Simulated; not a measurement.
## Lattice dynamics of CeH2 (Fm-3m)

How does CeH2 (Fm-3m) vibrate, and is this structure a minimum?

Calculated with an electronic-structure code; DFT PBEsol, scalar-relativistic, plane waves, PAW.

In doubt: a part-filled 4f shell, where there is one, can sit in one of many states (steps 2, 3, 4, 6), so energies may not be the lowest and differences between runs may mislead; derivatives with an open 4f shell can jump between states (steps 2, 3, 4, 6), which bears on forces and vibrations; warnings of the run leave room for a lower electronic state (step 4), so energies may not be the lowest and differences between runs may mislead.

### 1. The structure

It takes space group Fm-3m (No. 225, cubic). The conventional cell has a = 5.590 Å, b = 5.590 Å, c = 5.590 Å, α = 90.00°, β = 90.00°, γ = 90.00°. Nearest to Ce lie 8 H at 2.42 Å. Nearest to H lie 4 Ce at 2.42 Å. Farther neighbours are not listed.

### 2. A magnetic order at the starting cell, 3 atoms

Phonons depend on the magnetic state, so simple orders are compared first, at the starting cell. This run starts ferromagnetic.

input.yaml

```yaml
crystal:
  lattice:
    - [0.0, 2.795, 2.795]
    - [2.795, 0.0, 2.795]
    - [2.795, 2.795, 0.0]
  atoms:
    - { symbol: Ce, position: [0.0, 0.0, 0.0], spin: 1.0 }
    - { symbol: H, position: [0.25, 0.25, 0.25] }
    - { symbol: H, position: [0.75, 0.75, 0.75] }
kpoints:
  mp_grid: { grid: [10, 10, 10] }
hamiltonian:
  xc: pbesol
scf:
  occupations: { method: gaussian, width: 0.05 }
  max_iter: 100
output:
  forces: true
  stress: true
  eigenvalues: true
  populations: true
magnetization:
  spin_polarized: true
```

The run is started by

```console
$ dft run input.yaml --threads 4 --pin off --max-ram 14336MiB --backend cpu --events-out ev --progress --plain --runs-dir out
```

Numbers of over 12 decimals in the logs are rounded to 6 here.

Output:

```text
Ce: projections on atomic orbitals take those of the free atom [Kr 4d10] 4f1 5s2 5p6 5d1 6s2, of charge +0.00 (hamiltonian.pseudopotentials.projection_atoms); the dataset's partial waves leave at most 1.4e-5 of an orbital's norm unspanned inside its sphere
band count auto-derived: 17 (N_el = 14.0; filled up to band 7; 12 by the electrons, moments and atoms)
[...]
k-point 46 ↓: bands = [... 3 lower, -7.6596, 5.5386, 6.1954, 8.9029, 10.0303, 10.2077, 10.2079, 10.2376, ... 6 higher]
--- Löwdin populations: 3 sites ---
  site symbol       q [e]    m [muB]
     0     Ce     11.6721     0.9253
     1      H      1.1491    -0.0078
     2      H      1.1491    -0.0078
  spilling = 0.002122 (of n_electrons = 14.000000)
[key lines of the parts left out:]
SCF converged after 11 iterations
Magnetization: 0.9174 μB (7.4587 up, 6.5413 down)
Free energy (F): -6517.518345 eV
Fermi energy:    9.577700 eV
P = ⅓ Tr σ = -6.2368 GPa (-62.368 kbar)
```

Wall time 9.8 s (4 threads of Intel Xeon Platinum 8488C (Sapphire Rapids), shared host); peak memory 0.67 GiB.

Numbers from this step:

* magnetization: 0.9174 μB
* absolute magnetization: 0.9376 μB
* site moments: 0.7543, 0.002306, 0.002306 μB
* pressure: -6.237 GPa
* volume per atom: 14.56 Å³
* gap on the k-mesh: 0 eV

The cell carries a net spin moment of 0.92 μB and an absolute one of 0.94 μB.

### 3. A magnetic order at the starting cell, 6 atoms

Phonons depend on the magnetic state, so simple orders are compared first, at the starting cell. This run starts antiferromagnetic, q = (0.5, 0.5, 0.5).

System of this step: CeH2 (Fm-3m). Symmetry: Fm-3m, No. 225, cubic system. Conventional cell: a = 5.590 Å, b = 5.590 Å, c = 5.590 Å, α = 90.00°, β = 90.00°, γ = 90.00°. Nearest to Ce lie 8 H at 2.42 Å. Nearest to H lie 4 Ce at 2.42 Å. Farther neighbours are not listed.

input.yaml, the sections that differ from step 2:

```yaml
crystal:
  lattice:
    - [2.795, 0.0, -2.795]
    - [2.795, -2.795, 0.0]
    - [-2.795, -2.795, -5.59]
  atoms:
    - { symbol: Ce, position: [0.0, 0.5, 0.5], spin: -1.0 }
    - { symbol: Ce, position: [0.0, 0.0, 0.0], spin: 1.0 }
    - { symbol: H, position: [0.25, 0.375, 0.125] }
    - { symbol: H, position: [0.25, 0.875, 0.625] }
    - { symbol: H, position: [0.75, 0.125, 0.375] }
    - { symbol: H, position: [0.75, 0.625, 0.875] }
# kpoints, hamiltonian, scf, output, magnetization: as in step 2
```

Output:

```text
[...]
Crystal: 6 atoms, lattice volume = 87.338 Å³
Basis set: ecut = 420 eV, 1731 PW (Γ), exchange–correlation on 54×54×96 points (8 copies of the dense FFT grid, shifted against one another)
Bands: 33, of which v1, the nominal top of the filled ones, is band 14 counted from 1 (13 counted from 0)
Symmetry: 12 space group operations
[...]
k-point 115 ↓: bands = [... 10 lower, 6.1998, 6.2482, 9.0416, 9.0676, 9.6504, 9.6637, 9.6738, 9.7655, ... 15 higher]
--- Löwdin populations: 6 sites ---
  site symbol       q [e]    m [muB]
     0     Ce     11.6711    -0.9485
     1     Ce     11.6711     0.9486
     2      H      1.1493    -0.0048
     3      H      1.1493     0.0048
     4      H      1.1493     0.0048
     5      H      1.1493    -0.0048
  spilling = 0.002159 (of n_electrons = 28.000000)
[key lines of the parts left out:]
SCF converged after 17 iterations
Magnetization: 0.0000 μB (14.0000 up, 14.0000 down)
Free energy (F): -13035.040186 eV
Fermi energy:    9.588234 eV
P = ⅓ Tr σ = -6.1622 GPa (-61.622 kbar)
```

Wall time 24 s (4 threads); peak memory 0.86 GiB; 80 s of CPU time.

The cell carries a net spin moment of 0.00 μB and an absolute one of 1.90 μB, so the moments cancel.

### 4. A magnetic order at the starting cell, 6 atoms (run 2)

Phonons depend on the magnetic state, so simple orders are compared first, at the starting cell. This run starts antiferromagnetic, q = (0.5, 0.5, 0).

input.yaml, the sections that differ from step 3:

```yaml
crystal:
  lattice:
    - [2.795, -2.795, 0.0]
    - [-2.795, -2.795, 0.0]
    - [0.0, 0.0, -5.59]
  atoms:
    - { symbol: Ce, position: [0.5, 0.5, 0.5], spin: -1.0 }
    - { symbol: Ce, position: [0.0, 0.0, 0.0], spin: 1.0 }
    - { symbol: H, position: [0.5, 0.0, 0.25] }
    - { symbol: H, position: [0.0, 0.5, 0.75] }
    - { symbol: H, position: [0.5, 0.0, 0.75] }
    - { symbol: H, position: [0.0, 0.5, 0.25] }
kpoints:
  mp_grid: { grid: [8, 8, 6] }
# hamiltonian, scf, output, magnetization: as in step 3
```

Output:

```text
[...]
Crystal: 6 atoms, lattice volume = 87.338 Å³
Basis set: ecut = 420 eV, 1715 PW (Γ), exchange–correlation on 54×54×80 points (8 copies of the dense FFT grid, shifted against one another)
Bands: 33, of which v1, the nominal top of the filled ones, is band 14 counted from 1 (13 counted from 0)
Symmetry: 16 space group operations
[...]
k-point 59 ↓: bands = [... 10 lower, 5.8307, 5.8307, 8.8963, 8.9488, 9.4016, 9.6694, 9.6694, 9.8251, ... 15 higher]
--- Löwdin populations: 6 sites ---
  site symbol       q [e]    m [muB]
     0     Ce     11.6727    -0.7883
     1     Ce     11.6726     0.7882
     2      H      1.1488    -0.0000
     3      H      1.1488    -0.0000
     4      H      1.1488    -0.0000
     5      H      1.1488    -0.0000
  spilling = 0.002124 (of n_electrons = 28.000000)
[key lines of the parts left out:]
SCF converged after 27 iterations
Magnetization: -0.0000 μB (14.0000 up, 14.0000 down)
Free energy (F): -13035.002243 eV
Fermi energy:    9.571477 eV
P = ⅓ Tr σ = -6.1055 GPa (-61.055 kbar)
```

The job ended after 17 s (4 threads; peak memory 0.65 GiB).

The cell carries a net spin moment of 0.00 μB and an absolute one of 1.57 μB, so the moments cancel.

### 5. The orders compared

An antiferromagnetic start is carried into the relaxation if it ends more than 3 meV per atom below the ferromagnetic start.

This step gave:

| Item | Value |
| --- | --- |
| start carried on | ferromagnetic |

Orders, by row:

```csv
starting order,atoms,energy from the first start (meV/atom),largest moment (μB),gap on mesh (eV),net moment of the cell (μB),order kept
ferromagnetic,3,0,0.75,0,0.92,yes
"antiferromagnetic, q = (0.5, 0.5, 0.5)",6,-1.6,0.75,0,0,yes
"antiferromagnetic, q = (0.5, 0.5, 0)",6,5.8,0.69,0,0,yes
```

The start carried on is the ferromagnetic one.

### 6. Bringing the structure to rest

The cell and atoms are relaxed, since residual forces and stress would shift the frequencies.

System of this step: CeH2 (Fm-3m). The structure is cubic, space group Fm-3m (No. 225). Conventional cell: a = 5.590 Å, b = 5.590 Å, c = 5.590 Å, α = 90.00°, β = 90.00°, γ = 90.00°. Ce has 8 H at 2.42 Å nearest. Nearest to H lie 4 Ce at 2.42 Å. Farther neighbours are not listed.

input.yaml

```yaml
crystal:
  lattice:
    - [0.0, 2.795, 2.795]
    - [2.795, 0.0, 2.795]
    - [2.795, 2.795, 0.0]
  atoms:
    - { symbol: Ce, position: [0.0, 0.0, 0.0], spin: 0.88 }
    - { symbol: H, position: [0.25, 0.25, 0.25] }
    - { symbol: H, position: [0.75, 0.75, 0.75] }
kpoints:
  mp_grid: { grid: [14, 14, 14] }
hamiltonian:
  xc: pbesol
scf:
  occupations: { method: gaussian, width: 0.1 }
output:
  forces: true
  stress: true
  eigenvalues: true
  populations: true
  write_density: true
  write_potential: true
  elf: true
  volumetric_format: npy
magnetization:
  spin_polarized: true
relax:
  adjacent_minimum: "off"
  f_tol: 0.005
  max_steps: 80
  cell: { stress_tol: 0.05 }
```

Output:

```text
Warning: where an SCF of this run starts from atoms to list the orders of its open shells, Ce (site 0, from 0) starts with 0.97 μB on its 4f shell, in the place of the 0.88 μB that the deck gives it: an open f shell starts with all that it can hold by Hund's first rule. To start from spheres of the given moment, type scf.initial_density.shell_occupations: []
[...]
Crystal: 3 atoms, lattice volume = 43.669 Å³
Basis set: ecut = 420 eV, 869 PW (Γ), exchange–correlation on 54×54×54 points (8 copies of the dense FFT grid, shifted against one another)
Bands: 17, of which v1, the nominal top of the filled ones, is band 7 counted from 1 (6 counted from 0)
Symmetry: 48 space group operations
[...]
k-points: 104 of 2744
[...]
Starting moments: Σ|m| = 0.88 μB on 1 of 3 sites
[...]
SCF iter   1: F=—  HF=-6519.499504 eV  |F-HF|=—  |Δ(HF+E_count)|=         —  Δρ=8.98e-2 (↑8.39e-2 ↓8.98e-2)  dr2=8.60e0  dr2_m=2.70e-1  M=0.476 μB ∫|m|=0.482 μB  β_m=0.30  ethr=3.10e-3  ⟨swp⟩=5.4  Hψ=16423  notcnv=0
[...]
SCF iter  11: F=-6517.539209 eV  HF=-6517.539209 eV  |F-HF|=5.04e-9  |Δ(HF+E_count)|=   1.36e-8  Δρ=3.80e-6 (↑3.80e-6 ↓6.29e-7)  dr2=5.57e-9  dr2_m=1.57e-9  M=0.924 μB ∫|m|=0.944 μB  ethr=4.29e-11  ⟨swp⟩=8.6  Hψ=19776  notcnv=0
SCF 1 converged in 11 iterations: F = -6517.539209 eV  dr2 = 5.57e-9
[...]
relax step   1: F+E_penalty+E_count = -6517.53920853 eV  Δ(F+E_penalty+E_count) = +0.000e0 eV  max|allowed force component| = 2.409e-20 eV/Å  Δτ_max = 0.0000 Å  P = -6.065 GPa  Ω = 43.669 Å³  (11 SCF iters, dr2 threshold 1.00e-7 eV, accepted)
Crystal: 3 atoms, lattice volume = 37.589 Å³
Basis set: ecut = 420 eV, 725 PW (Γ), exchange–correlation on 54×54×54 points (8 copies of the dense FFT grid, shifted against one another)
[...]
SCF iter  10: F=-6517.626360 eV  HF=-6517.626360 eV  |F-HF|=1.86e-10  |Δ(HF+E_count)|=   1.39e-8  Δρ=5.51e-7 (↑5.51e-7 ↓2.46e-7)  dr2=2.09e-10  dr2_m=9.42e-12  M=0.608 μB ∫|m|=0.620 μB  ethr=1.51e-10  ⟨swp⟩=5.1  Hψ=15792  notcnv=0
SCF 2 converged in 10 iterations: F = -6517.626360 eV  dr2 = 2.09e-10
[...]
relax step   2: F+E_penalty+E_count = -6517.62635966 eV  Δ(F+E_penalty+E_count) = -8.715e-2 eV  max|allowed force component| = 6.505e-19 eV/Å  Δτ_max = 0.0000 Å  P = +2.731 GPa  Ω = 37.589 Å³  energy of the carried Pulay correction = +3.078e-3 eV  (10 SCF iters, dr2 threshold 3.00e-7 eV, accepted)
Crystal: 3 atoms, lattice volume = 39.287 Å³
Basis set: ecut = 420 eV, 749 PW (Γ), exchange–correlation on 54×54×54 points (8 copies of the dense FFT grid, shifted against one another)
[...]
SCF iter   9: F=-6517.637052 eV  HF=-6517.637052 eV  |F-HF|=4.72e-9  |Δ(HF+E_count)|=   1.58e-8  Δρ=3.50e-6 (↑3.50e-6 ↓4.24e-7)  dr2=5.27e-9  dr2_m=9.86e-10  M=0.705 μB ∫|m|=0.720 μB  ethr=7.16e-10  ⟨swp⟩=6.1  Hψ=15595  notcnv=0
SCF 3 converged in 9 iterations: F = -6517.637052 eV  dr2 = 5.27e-9
relax step   3: F+E_penalty+E_count = -6517.63705184 eV  Δ(F+E_penalty+E_count) = -1.069e-2 eV  max|allowed force component| = 9.216e-19 eV/Å  Δτ_max = 0.0000 Å  P = -0.427 GPa  Ω = 39.287 Å³  energy of the carried Pulay correction = +2.173e-3 eV  (9 SCF iters, dr2 threshold 3.00e-7 eV, accepted)
[...]
relax step   4: F+E_penalty+E_count = -6517.63751499 eV  Δ(F+E_penalty+E_count) = -4.632e-4 eV  max|allowed force component| = 8.975e-19 eV/Å  Δτ_max = 0.0000 Å  P = -0.025 GPa  Ω = 39.048 Å³  energy of the carried Pulay correction = +2.298e-3 eV  (8 SCF iters, dr2 threshold 3.00e-7 eV, accepted)
[...]
relax step   5: F+E_penalty+E_count = -6517.63574986 eV  Δ(F+E_penalty+E_count) = +1.765e-3 eV  max|allowed force component| = 9.818e-19 eV/Å  Δτ_max = 0.0000 Å  P = -0.061 GPa  Ω = 39.048 Å³  stress off target by 6.06e-2 GPa  SCF on the basis re-selected at this cell (its energy is not comparable with the rows above)  (8 SCF iters)
[...]
relax step   6: F+E_penalty+E_count = -6517.63577491 eV  Δ(F+E_penalty+E_count) = -2.505e-5 eV  max|allowed force component| = 9.698e-19 eV/Å  Δτ_max = 0.0000 Å  P = -0.002 GPa  Ω = 39.014 Å³  energy of the carried Pulay correction = +1.837e-5 eV  (7 SCF iters, dr2 threshold 9.18e-9 eV, accepted)
[...]
SCF iter   6: F=-6517.635758 eV  HF=-6517.635758 eV  |F-HF|=2.73e-12  |Δ(HF+E_count)|=  7.28e-12  Δρ=8.14e-8 (↑8.14e-8 ↓1.19e-8)  dr2=2.84e-12  dr2_m=5.29e-13  M=0.689 μB ∫|m|=0.704 μB  ethr=1.00e-12  ⟨swp⟩=4.4  Hψ=12837  notcnv=0
SCF 7 converged in 6 iterations: F = -6517.635758 eV  dr2 = 2.84e-12
relax step   7: F+E_penalty+E_count = -6517.63575770 eV  Δ(F+E_penalty+E_count) = +1.721e-5 eV  max|allowed force component| = 9.035e-19 eV/Å  Δτ_max = 0.0000 Å  P = -0.002 GPa  Ω = 39.014 Å³  stress off target by 1.99e-3 GPa  SCF on the basis re-selected at this cell (its energy is not comparable with the rows above)  (6 SCF iters)
[...]
SCF converged after 6 iterations
Magnetization: 0.6893 μB (7.3447 up, 6.6553 down)
Absolute magnetization: 0.7036 μB (∫|ρ↑−ρ↓|, with the PAW one-centre terms)
[...]
Per-site moments (μB) at R_I (Å): [(0.580657, 0.961653), (0.00134375, 0.961653), (0.00134375, 0.961653)]
Free energy (F): -6517.635758 eV
[...]
Internal energy: -6517.594555 eV  (E = F + TS)
E sigma→0 (E₀):  -6517.615156 eV
Entropy (-TS):   -0.041203 eV (-13.734 meV/atom)
Fermi energy:    10.962130 eV
[...]
--- Stress (GPa, compression-positive) ---
       -0.001994      -0.000000      -0.000000
       -0.000000      -0.001994      -0.000000
       -0.000000      -0.000000      -0.001994
  P = ⅓ Tr σ = -0.0020 GPa (-0.020 kbar)
--- Band table (eV; the first three rows and the last of 208) ---
  k-point 0 ↑: bands = [... 3 lower, -6.0429, 4.2255, 8.2998, 11.0707, 11.0707, 11.0707, 11.3653, 11.3653, ... 6 higher]
  k-point 1 ↑: bands = [... 3 lower, -6.0501, 4.3582, 8.1413, 11.0571, 11.0760, 11.0760, 11.3020, 11.3020, ... 6 higher]
  k-point 2 ↑: bands = [... 3 lower, -6.0702, 4.7137, 7.7921, 11.0206, 11.0920, 11.0920, 11.2042, 11.2042, ... 6 higher]
  k-point 103 ↓: bands = [... 3 lower, -6.2113, 6.8324, 7.4583, 10.1566, 11.2899, 11.5132, 11.5170, 11.5855, ... 6 higher]
--- Relaxed structure (5 steps of the walk, 5 accepted, 2 SCFs on fresh bases) ---
  F+E_penalty+E_count = -6517.63575770 eV   max|allowed force component| = 9.035e-19 eV/Å   (the final SCF, on the basis selected at the relaxed cell)
  cell:  # Å, volume = 39.0140 Å³
    - [0, 2.691929, 2.691929]
    - [2.691929, 0, 2.691929]
    - [2.691929, 2.691929, 0]
  atoms:
    - { symbol: Ce, position: [0, 0, 0] }
    - { symbol: H, position: [0.25, 0.25, 0.25] }
    - { symbol: H, position: [0.75, 0.75, 0.75] }
--- Löwdin populations: 3 sites ---
  site symbol       q [e]    m [muB]
     0     Ce     11.7506     0.6968
     1      H      1.1105    -0.0056
     2      H      1.1105    -0.0056
  spilling = 0.002034 (of n_electrons = 14.000000)
```

Wall time 17 s (4 threads); peak memory 0.5 GiB; 58 s of CPU time.

The steps of the relaxation:

```csv
step,energy less that of the first step (eV),largest force component (eV/Å),pressure (GPa),volume (Å³)
1,0.0000,0.0000,-6.07,43.67
2,-0.0872,0.0000,2.73,37.59
3,-0.0978,0.0000,-0.43,39.29
4,-0.0983,0.0000,-0.02,39.05
5*,-0.0965,0.0000,-0.06,39.05
6,-0.0966,0.0000,0.00,39.01
7*,-0.0965,0.0000,0.00,39.01
```

Relaxation steps marked * repeat the geometry before them on a plane-wave basis chosen anew for their cell, so energy and pressure can jump there.

Forces are held to the 48 operations that the run works with; a distortion that breaks them can't arise in this run.

```csv
"conventional cell, symmetrised",before,after,change
a (Å),5.590,5.384,-3.7 %
b (Å),5.590,5.384,-3.7 %
c (Å),5.590,5.384,-3.7 %
volume (Å³/atom),14.56,13.00,-10.7 %
```

Final coordinates:

```
Ce H
1.0
     0.00000    2.69193    2.69193
     2.69193    0.00000    2.69193
     2.69193    2.69193    0.00000
Ce H
1 2
Cartesian
  0.0000 0.0000 0.0000
  1.3460 1.3460 1.3460
  4.0379 4.0379 4.0379
```

Numbers from this step:

```
magnetization          : 0.6893 μB
absolute magnetization : 0.7036 μB
site moments           : 0.5807, 0.001344, 0.001344 μB
pressure               : -0.001994 GPa
volume per atom        : 13.00 Å³
```

Spin density in the ac plane of a cell with a along [110], b along [-110] and c along [001] of the cube at fractional y = 0.000, with atoms of Ce and H within 0.2 Å of it.

Ten even steps from '_' (-0.11 × 1e-1 e/Å³) to '@' (9.18 × 1e-1 e/Å³), each cell a mean:
```
##::______________--##++..____________..++
..__________________....________________..
__________________________________________
__________________________________________
__________________________________________
__________________________________________
__________________________________________
__________________________________________
__________________________________________
__________________________________________
__________________________________________
__________________________________________
--..______________..--::________________::
@@==______________==@@##..____________..##
```
Columns run along a (7.6 Å), rows up along c (5.4 Å), edges of the conventional cell, whose origin can differ from the input's. Atoms in or near the plane, at fractional coordinates: Ce at (0.00, 0.00), Ce at (0.50, 0.00), H at (0.25, 0.25), H at (0.75, 0.25), H at (0.25, 0.75), H at (0.75, 0.75).

ELF of down spins in the ac plane of a cell with a along [110], b along [-110] and c along [001] of the cube at fractional y = 0.000, with atoms of Ce and H within 0.2 Å of it. It is the smooth field of the valence electrons, not physical close to the nuclei.

Ten even steps from '0' (0.10) to '9' (1.00), each cell a mean:
```
377201037735850111584
885147425888722662378
641499842465217996235
101799961010039998300
112689862111148997311
322245422233223443223
541000002454210000134
431111112344211111124
222467642222125775322
002699961000048998400
311699951132138998202
863379723687425995157
686224226877741431487
067300038603850000683
```
Columns run along a (7.6 Å), rows up along c (5.4 Å), edges of the conventional cell, whose origin can differ from the input's. Atoms in or near the plane, at fractional coordinates: Ce at (0.00, 0.00), Ce at (0.50, 0.00), H at (0.25, 0.25), H at (0.75, 0.25), H at (0.25, 0.75), H at (0.75, 0.75).

Valence density in the ac plane of a cell with a along [110], b along [-110] and c along [001] of the cube at fractional y = 0.000, with atoms of Ce and H within 0.2 Å of it. It is the smooth field of the valence electrons, not physical close to the nuclei.

Values in e/Å³, 8 rows by 16 columns, each cell a mean:
```
 1.1  1.7  0.5  0.2  0.2  0.3  1.2  1.7  1.1  1.7  0.5  0.2  0.2  0.3  1.2  1.7
 0.7  0.4  0.3  0.7  0.9  0.3  0.3  0.6  0.7  0.4  0.3  0.7  0.9  0.3  0.3  0.6
 0.1  0.1  0.2  0.5  0.6  0.3  0.1  0.1  0.1  0.1  0.2  0.5  0.6  0.3  0.1  0.1
 0.1  0.1  0.1  0.1  0.1  0.1  0.1  0.1  0.1  0.1  0.1  0.1  0.1  0.1  0.1  0.1
 0.1  0.1  0.1  0.2  0.2  0.1  0.1  0.1  0.1  0.1  0.1  0.2  0.2  0.1  0.1  0.1
 0.1  0.1  0.2  0.7  0.9  0.3  0.1  0.1  0.1  0.1  0.2  0.7  0.9  0.3  0.1  0.1
 1.2  0.6  0.3  0.5  0.6  0.3  0.4  1.1  1.2  0.6  0.3  0.5  0.6  0.3  0.4  1.1
-0.1  1.9  0.5  0.2  0.1  0.3  1.5  1.1 -0.1  1.9  0.5  0.2  0.1  0.3  1.5  1.1
```
Columns run along a (7.6 Å), rows up along c (5.4 Å), edges of the conventional cell, whose origin can differ from the input's. Atoms in or near the plane, at fractional coordinates: Ce at (0.00, 0.00), Ce at (0.50, 0.00), H at (0.25, 0.25), H at (0.75, 0.25), H at (0.25, 0.75), H at (0.75, 0.75).

In this step the volume went from 14.56 to 13.00 Å³/atom.

[end of part 1 of 3]

[Logs are printed without paths, hosts, clocks, repeated set-up lines and the standing remarks that a program may print on its own settings, such as how far it seeks lower states.]

[Hosts, paths, dates, database ids (printed as entryN), source tags and the programs' standing remarks are cut or masked in the printed files.]
